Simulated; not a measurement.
# Monolayer MgWBr4O: surface electronic structure, part 2 of 5

Wanted: the bands by layer, the work function or ionisation potential, and valence spectra of monolayer MgWBr4O.

DFT, PBE, plane-wave PAW, default files, scalar-relativistic (the session's first sound run).

So far. Step 2 (The crystal that the slab is cut from): The largest force, 1.25 eV/Å, shows that the atoms would still move at this level, mesh and basis. At -3.0 GPa the cell is away from the equilibrium volume of this level: left free, it would shrink.

## (3) Relaxation

System of this step: MgWBr4O. The cell holds 7 atoms: 4 Br, 1 Mg, 1 O and 1 W. Cell: a = 7.258 Å, b = 7.258 Å, c = 19.473 Å, α = 90.0°, β = 90.0°, γ = 31.8°. It derives from MgWBr4O. How the cell was made: sheets cut from a layered crystal; 1 sheet. Regions: L1, 1 atom (1 Br); L2, 1 atom (1 Br); L3, 1 atom (1 Mg); in, 3 atoms (1 O, 1 W and 1 Br); rest, 1 atom (1 Br). Vacuum lies along c.

Levels and vacuum steps follow bond lengths, so the atoms are relaxed first. A dipole correction cancels the field between unlike faces. A dispersion term is on.

Contents of input.yaml:

```yaml
crystal:
  lattice:
    - [7.258196539, 0.0, 0.0]
    - [6.170285002, 3.822172155, 0.0]
    - [0.0, 0.0, 19.4730590854]
  atoms:
    - { symbol: Br, position: [0.584637616, 0.584637616, 0.614852501] }
    - { symbol: Br, position: [0.318660551, 0.318660551, 0.57519862] }
    - { symbol: Mg, position: [0.144088511, 0.144088511, 0.529551157] }
    - { symbol: O, position: [0.997819782, 0.997819782, 0.50609193] }
    - { symbol: W, position: [0.471150639, 0.471150639, 0.496551787] }
    - { symbol: Br, position: [0.64730301, 0.64730301, 0.435457642] }
    - { symbol: Br, position: [0.385708934, 0.385708934, 0.385147499] }
kpoints:
  mp_grid: { grid: [6, 6, 1] }
scf:
  occupations: { method: fermi_dirac, width: 0.02 }
  n_extra_bands: 8
hamiltonian:
  xc: pbe
  pseudopotentials: { kind: paw }
  dispersion: d3bj
output:
  forces: true
  write_potential: true
  volumetric_format: []
efield:
  axis: 3
  dipole_correction: true
relax:
  f_tol: 0.03
  max_steps: 45
  cell: { fix: [c, alpha, beta] }
```

Started as:

```
dft run input.yaml --threads 2 --pin off --max-ram 4096MiB --backend cpu --events-out ev --progress --plain --runs-dir out
```

Numbers of over 12 decimals in the logs are rounded to 6 here.

Log:

```text
[...]
Crystal: 7 atoms, lattice volume = 540.223 Å³
Basis set: ecut = 420 eV, 10561 PW (Γ), exchange–correlation on 100×100×270 points (8 copies of the dense FFT grid, shifted against one another)
Bands: 37, of which v1, the nominal top of the filled ones, is band 29 counted from 1 (28 counted from 0)
Symmetry: 2 space group operations
[...]
k-points: 13 of 36 (time reversal used)
[...]
SCF iter   1: F=—  HF=-24014.735425 eV  |F-HF|=—  |Δ(HF+E_count)|=         —  Δρ=5.32e-3  dr2=2.01e-1  ethr=1.77e-3  p=-0.008 e·Å  D=-2.60e-3 V/Å  ΔV_dip=0.05 eV  dr2_dipole=8.55e-3  V_vac-E_F(+/−)=4.88/4.82 eV  ⟨swp⟩=11.5  Hψ=2870  notcnv=0  defer=2
efield: sawtooth ramp at fractional position 0.9500 (placed from the atoms, in the widest stretch of the axis that holds none; the zero of the levels goes with the place), width 0.1000; the density the first Hamiltonian is built on has a dipole p = -0.008 e·Å; the dipole correction subtracts the counter field D = -2.60e-3 V/Å, which shifts the + side's vacuum level by +0.05 eV against the − side's; the planar-averaged density in the ramp window peaks in size at 3.5e-6 e/Å³
[...]
SCF iter   2: F=—  HF=-24014.731879 eV  |F-HF|=—  |Δ(HF+E_count)|=   3.55e-3  Δρ=7.55e-3  dr2=1.83e-1  ethr=3.47e-4  p=0.007 e·Å  D=2.49e-3 V/Å  ΔV_dip=-0.05 eV  dr2_dipole=2.95e-5  V_vac-E_F(+/−)=4.97/5.02 eV  ⟨swp⟩=3.3  Hψ=1045  notcnv=0  defer=34
[...]
SCF iter  12: F=-24014.704047 eV  HF=-24014.704047 eV  |F-HF|=2.09e-8  |Δ(HF+E_count)|=   1.99e-7  Δρ=2.98e-6  dr2=5.66e-8  ethr=1.72e-10  p=0.026 e·Å  D=8.77e-3 V/Å  ΔV_dip=-0.17 eV  dr2_dipole=4.78e-9  V_vac-E_F(+/−)=4.91/5.08 eV  ⟨swp⟩=10.8  Hψ=3576  notcnv=0
SCF 1 converged in 12 iterations: F = -24014.704047 eV  dr2 = 5.66e-8
[...]
relax step   1: F+E_penalty+E_count = -24014.70404698 eV  Δ(F+E_penalty+E_count) = +0.000e0 eV  max|allowed force component| = 1.188e0 eV/Å  Δτ_max = 0.0000 Å  P = -1.489 GPa  Ω = 540.223 Å³  fix = [c, alpha, beta]  reactions: c -0.842 GPa; alpha -0.018, beta -0.018 GPa/rad  (12 SCF iters, dr2 threshold 1.00e-7 eV, accepted)
Crystal: 7 atoms, lattice volume = 513.056 Å³
Basis set: ecut = 420 eV, 10029 PW (Γ), exchange–correlation on 100×100×270 points (8 copies of the dense FFT grid, shifted against one another)
[...]
iter 1 solved again at ethr=8.70e-4 eV; its pass at ethr=3.10e-3 eV (dr2=5.05e-1 eV) is discarded
SCF iter   1: F=—  HF=-24015.022808 eV  |F-HF|=—  |Δ(HF+E_count)|=         —  Δρ=7.51e-3  dr2=5.12e-1  ethr=8.70e-4  p=0.025 e·Å  D=8.76e-3 V/Å  ΔV_dip=-0.17 eV  dr2_dipole=2.04e-3  V_vac-E_F(+/−)=4.99/5.16 eV  ⟨swp⟩=2.1  Hψ=2914  notcnv=0
efield: sawtooth ramp at fractional position 0.9500 (handed on by an earlier solve), width 0.1000; the density the first Hamiltonian is built on has a dipole p = 0.025 e·Å; the dipole correction subtracts the counter field D = 8.76e-3 V/Å, which shifts the + side's vacuum level by -0.17 eV against the − side's; the planar-averaged density in the ramp window peaks in size at 9.5e-7 e/Å³
[...]
SCF iter   2: F=—  HF=-24014.985094 eV  |F-HF|=—  |Δ(HF+E_count)|=   3.77e-2  Δρ=7.39e-3  dr2=2.32e-1  ethr=8.70e-4  p=0.031 e·Å  D=1.08e-2 V/Å  ΔV_dip=-0.21 eV  dr2_dipole=2.81e-4  V_vac-E_F(+/−)=4.75/4.96 eV  ⟨swp⟩=3.6  Hψ=986  notcnv=0  defer=2
[...]
SCF iter  13: F=-24014.932557 eV  HF=-24014.932557 eV  |F-HF|=1.47e-7  |Δ(HF+E_count)|=   1.50e-7  Δρ=1.11e-5  dr2=6.21e-7  ethr=1.21e-9  p=0.029 e·Å  D=1.03e-2 V/Å  ΔV_dip=-0.20 eV  dr2_dipole=6.88e-10  V_vac-E_F(+/−)=4.59/4.79 eV  ⟨swp⟩=9.8  Hψ=4057  notcnv=0
SCF 2 converged in 13 iterations: F = -24014.932557 eV  dr2 = 6.21e-7
relax step   2: F+E_penalty+E_count = -24014.93255732 eV  Δ(F+E_penalty+E_count) = -2.285e-1 eV  max|allowed force component| = 9.571e-1 eV/Å  Δτ_max = 0.1924 Å  P = +0.501 GPa  Ω = 513.056 Å³  energy of the carried Pulay correction = +4.704e-3 eV  fix = [c, alpha, beta]  reactions: c +1.051 GPa; alpha -0.052, beta -0.052 GPa/rad  (13 SCF iters, dr2 threshold 7.00e-7 eV, accepted)
Crystal: 7 atoms, lattice volume = 508.556 Å³
Basis set: ecut = 420 eV, 9909 PW (Γ), exchange–correlation on 100×100×270 points (8 copies of the dense FFT grid, shifted against one another)
[...]
SCF iter  12: F=-24015.074422 eV  HF=-24015.074422 eV  |F-HF|=1.32e-7  |Δ(HF+E_count)|=   7.27e-8  Δρ=7.57e-6  dr2=5.36e-7  ethr=1.21e-9  p=0.019 e·Å  D=6.90e-3 V/Å  ΔV_dip=-0.13 eV  dr2_dipole=5.93e-10  V_vac-E_F(+/−)=4.74/4.88 eV  ⟨swp⟩=9.8  Hψ=3967  notcnv=0
SCF 3 converged in 12 iterations: F = -24015.074422 eV  dr2 = 5.36e-7
relax step   3: F+E_penalty+E_count = -24015.07442200 eV  Δ(F+E_penalty+E_count) = -1.419e-1 eV  max|allowed force component| = 4.017e-1 eV/Å  Δτ_max = 0.1385 Å  P = -0.026 GPa  Ω = 508.556 Å³  energy of the carried Pulay correction = +5.506e-3 eV  fix = [c, alpha, beta]  reactions: c +0.035 GPa; alpha -0.026, beta -0.026 GPa/rad  (12 SCF iters, dr2 threshold 7.00e-7 eV, accepted)
[...]
relax step   4: F+E_penalty+E_count = -24015.09332877 eV  Δ(F+E_penalty+E_count) = -1.891e-2 eV  max|allowed force component| = 2.745e-1 eV/Å  Δτ_max = 0.0330 Å  P = +0.059 GPa  Ω = 505.624 Å³  energy of the carried Pulay correction = +6.033e-3 eV  fix = [c, alpha, beta]  reactions: c -0.002 GPa; alpha -0.017, beta -0.017 GPa/rad  (8 SCF iters, dr2 threshold 7.00e-7 eV, accepted)
[...]
relax step   5: F+E_penalty+E_count = -24015.09326669 eV  Δ(F+E_penalty+E_count) = +6.208e-5 eV  max|allowed force component| = 4.415e-1 eV/Å  Δτ_max = 0.0986 Å  P = -0.125 GPa  Ω = 510.063 Å³  energy of the carried Pulay correction = +5.237e-3 eV  fix = [c, alpha, beta]  reactions: c -0.189 GPa; alpha +0.024, beta +0.024 GPa/rad  (13 SCF iters, dr2 threshold 7.00e-7 eV, accepted)
[...]
relax step   6: F+E_penalty+E_count = -24015.10877854 eV  Δ(F+E_penalty+E_count) = -1.551e-2 eV  max|allowed force component| = 4.747e-2 eV/Å  Δτ_max = 0.0392 Å  P = +0.001 GPa  Ω = 509.522 Å³  energy of the carried Pulay correction = +5.333e-3 eV  fix = [c, alpha, beta]  reactions: c +0.008 GPa; alpha -0.002, beta -0.002 GPa/rad  (10 SCF iters, dr2 threshold 7.00e-7 eV, accepted)
[...]
relax step   7: F+E_penalty+E_count = -24015.10909300 eV  Δ(F+E_penalty+E_count) = -3.145e-4 eV  max|allowed force component| = 1.063e-2 eV/Å  Δτ_max = 0.0050 Å  P = +0.000 GPa  Ω = 509.459 Å³  energy of the carried Pulay correction = +5.345e-3 eV  fix = [c, alpha, beta]  reactions: c -0.004 GPa; alpha -0.002, beta -0.002 GPa/rad  (8 SCF iters, dr2 threshold 1.41e-7 eV, accepted)
Basis set: ecut = 420 eV, 9933 PW (Γ), exchange–correlation on 96×96×270 points (8 copies of the dense FFT grid, shifted against one another)
[...]
SCF iter   1: F=—  HF=-24015.105489 eV  |F-HF|=—  |Δ(HF+E_count)|=         —  Δρ=8.72e-5  dr2=5.36e-6  ethr=3.68e-6  p=0.025 e·Å  D=8.73e-3 V/Å  ΔV_dip=-0.17 eV  dr2_dipole=2.11e-9  V_vac-E_F(+/−)=4.68/4.85 eV  ⟨swp⟩=4.9  Hψ=4241  notcnv=0
[...]
eigensolver tolerance schedule: the retry pair's looser diagonalisation over-reported the residual by 397.85 of it (diagonalisation noise at 0.90 of the residual, at the tolerance the schedule requests for it); recorded, not acted on — ethr = c·dr2/N_el stays at c = 1.0e-1
[...]
SCF iter   2: F=—  HF=-24015.105437 eV  |F-HF|=—  |Δ(HF+E_count)|=   5.23e-5  Δρ=4.43e-5  dr2=7.67e-6  ethr=9.24e-9  p=0.025 e·Å  D=8.73e-3 V/Å  ΔV_dip=-0.17 eV  dr2_dipole=5.58e-9  V_vac-E_F(+/−)=4.68/4.85 eV  ⟨swp⟩=3.2  Hψ=1116  notcnv=0
[...]
SCF iter  10: F=-24015.105435 eV  HF=-24015.105435 eV  |F-HF|=8.00e-11  |Δ(HF+E_count)|=  5.17e-10  Δρ=6.47e-8  dr2=6.69e-11  ethr=1.00e-12  p=0.025 e·Å  D=8.73e-3 V/Å  ΔV_dip=-0.17 eV  dr2_dipole=4.01e-12  V_vac-E_F(+/−)=4.68/4.85 eV  ⟨swp⟩=8.2  Hψ=2577  notcnv=0
SCF 8 converged in 10 iterations: F = -24015.105435 eV  dr2 = 6.69e-11
relax step   8: F+E_penalty+E_count = -24015.10543533 eV  Δ(F+E_penalty+E_count) = +3.658e-3 eV  max|allowed force component| = 1.049e-2 eV/Å  Δτ_max = 0.0000 Å  P = -0.010 GPa  Ω = 509.459 Å³  fix = [c, alpha, beta]  reactions: c -0.009 GPa; alpha -0.002, beta -0.002 GPa/rad  stress off target by 2.18e-2 GPa on what of the cell is left free  SCF on the basis re-selected at this cell (its energy is not comparable with the rows above)  (10 SCF iters)
basis re-selected at this cell: Δ(F+E_penalty+E_count) = +3.658e-3 eV, ΔP = -0.011 GPa vs the last step (what re-selecting the basis moved, of the pressure what is left beyond the Pulay correction that the steps carried, after the strain that the cell walked since its last selection, with what the two solves' SCF thresholds leave and, on support functions, any second-order correction that the steps lacked; it is no measure of the basis error at this ecutwfc). The dense FFT grid was sized anew with the basis: this SCF ran on 48×48×135 points, the steps before it on 50×50×135, so part of this shift can come from that change (see relax.cell in the input reference). [rest of the remark cut]
WARN: The output density's exchange-correlation potential varies sharply where the density is thin. Do not read a vacuum level from v_tot or v_xc, or from such a field of the output density. On a cell that repeats whose density bears no net charge and no dipole along the vacuum's axis use v_es (v_loc + v_h of the components); under efield.dipole_correction with no amplitude use v_es + v_field, which holds any externa [...]
SCF converged after 10 iterations
Free energy (F): -24015.105435 eV
[...]
Internal energy: -24015.094365 eV  (E = F + TS)
E sigma→0 (E₀):  -24015.099900 eV
Entropy (-TS):   -0.011071 eV (-1.582 meV/atom)
Fermi energy:    -1.068565 eV
Dipole field:    D = 0.008731 V/Å  (p = 0.024581 e·Å, saw-weighted, corrected)
Work function:   Φ+ = 4.6823 eV   Φ− = 4.8523 eV
Levels:          The Fermi level and band energies are counted from a zero that moves with the ramp; work functions are not
[...]
--- Forces (eV/Å), atoms counted from 1 ---
  atom   1  Br     0.00294141     0.00083722    -0.00209836
  atom   2  Br     0.00977652     0.00278271     0.00006725
  atom   3  Mg     0.00254617     0.00072472    -0.00468652
  atom   4  O     -0.00770610    -0.00219340    -0.00002128
  atom   5  W     -0.01048669    -0.00298484    -0.00060020
  atom   6  Br    -0.00102769    -0.00029251     0.00437414
  atom   7  Br     0.00395425     0.00112550     0.00296541
  max |Σ_I F_I| component: 2.14e-6 eV/Å
--- Stress (GPa, compression-positive) ---
       -0.001710       0.005704       0.004588
        0.005704      -0.020127       0.001306
        0.004588       0.001306      -0.009182
  P = ⅓ Tr σ = -0.0103 GPa (-0.103 kbar)
--- Band table (eV; the first three rows and the last of 13) ---
  k-point 0: bands = [... 25 lower, -3.6501, -3.6435, -3.5447, -1.3340, -1.2894, -0.4571, 1.1506, 1.5330, ... 4 higher]
  k-point 1: bands = [... 25 lower, -3.9616, -3.7277, -3.6112, -1.2745, -0.8680, -0.7036, 1.2313, 1.8154, ... 4 higher]
  k-point 2: bands = [... 25 lower, -4.2075, -4.0222, -3.6511, -1.1412, -0.1643, 0.3024, 1.2129, 2.0917, ... 4 higher]
  k-point 12: bands = [... 25 lower, -3.9279, -3.7453, -3.4207, -1.3514, -1.0294, -0.4298, 0.8467, 1.7435, ... 4 higher]
--- Relaxed structure (7 steps of the walk, 7 accepted, 1 SCFs on fresh bases) ---
  F+E_penalty+E_count = -24015.10543533 eV   max|allowed force component| = 1.049e-2 eV/Å   (the final SCF, on the basis selected at the relaxed cell)
  cell:  # Å, volume = 509.4591 Å³
    - [7.152006, 0.063477, 0]
    - [6.113439, 3.712289, 0]
    - [0, 0, 19.4730590854]
  atoms:
    - { symbol: Br, position: [0.590905, 0.590905, 0.611962] }
    - { symbol: Br, position: [0.324742, 0.324742, 0.576640] }
    - { symbol: Mg, position: [0.153944, 0.153944, 0.524968] }
    - { symbol: O, position: [0.989848, 0.989848, 0.508209] }
    - { symbol: W, position: [0.473084, 0.473084, 0.498436] }
    - { symbol: Br, position: [0.640679, 0.640679, 0.428618] }
    - { symbol: Br, position: [0.376166, 0.376166, 0.394017] }
```

Elapsed: 2 min, on 2 threads of Arm Neoverse V2, shared host; peak memory 0.84 GiB.

The steps of the relaxation:

```tsv
step	energy less that of the first step (eV)	largest force component (eV/Å)	pressure (GPa)	volume (Å³)
1	0.0000	1.1883	-1.49	540.22
2	-0.2285	0.9571	0.50	513.06
3	-0.3704	0.4017	-0.03	508.56
4	-0.3893	0.2745	0.06	505.62
5	-0.3892	0.4415	-0.13	510.06
6	-0.4047	0.0475	0.00	509.52
7	-0.4050	0.0106	0.00	509.46
8*	-0.4014	0.0105	-0.01	509.46
```

Relaxation steps marked * repeat the geometry before them on a plane-wave basis chosen anew for their cell, so energy and pressure can jump there.

Forces are held to the 2 operations that the run works with; a distortion that breaks them can't arise in this run.

```tsv
cell as run	before	after	change
a (Å)	7.258	7.152	-1.5 %
b (Å)	7.258	7.152	-1.5 %
γ (°)	31.78	30.76	-3.2 %
```

The atoms that moved most (Å, along periodic axes as changes of fractional coordinates times the final cell, across vacuum about the mean position):

```tsv
atom	dx	dy	dz	length
Br7	-0.127	-0.036	0.173	0.217
Mg3	0.131	0.037	-0.089	0.163
Br6	-0.088	-0.025	-0.133	0.162
O4	-0.106	-0.030	0.041	0.117
Br1	0.083	0.024	-0.056	0.103
Br2	0.081	0.023	0.028	0.088
W5	0.026	0.007	0.037	0.045
```

Final coordinates:

```cif
data_structure
_symmetry_space_group_name_H-M 'P 1'
_symmetry_Int_Tables_number 1
_cell_length_a 7.1523
_cell_length_b 7.1523
_cell_length_c 19.4731
_cell_angle_alpha 90.000
_cell_angle_beta 90.000
_cell_angle_gamma 30.759
_cell_volume 509.46
loop_
_atom_site_label
_atom_site_type_symbol
_atom_site_fract_x
_atom_site_fract_y
_atom_site_fract_z
_atom_site_occupancy
Br1 Br 0.59091 0.59091 0.61196 1
Br2 Br 0.32474 0.32474 0.57664 1
Mg3 Mg 0.15394 0.15394 0.52497 1
O4 O 0.98985 0.98985 0.50821 1
W5 W 0.47308 0.47308 0.49844 1
Br6 Br 0.64068 0.64068 0.42862 1
Br7 Br 0.37617 0.37617 0.39402 1
```

This step gave:

- free energy: -24015.1054 eV
- energy at zero smearing: -24015.0999 eV
- smearing term TS: 0.01107 eV
- Fermi energy: -1.069 eV
- pressure: -0.01034 GPa
- work function, upper face: 4.682 eV
- work function, lower face: 4.852 eV

The relaxation ends with a largest force component of 0.010 eV/Å.

(Continued in part 3 of 5.)

[Logs are printed without paths, hosts, clocks, repeated set-up lines and the standing remarks that a program may print on its own settings, such as how far it seeks lower states.]

[Hosts, paths, dates, database ids (printed as entryN), source tags and the programs' standing remarks are cut or masked in the printed files.]

[Maps of the electrostatic potential energy from the program leave out the sawtooth potential of an applied field or a dipole correction, so their vacuum need not be flat; work functions include it.]
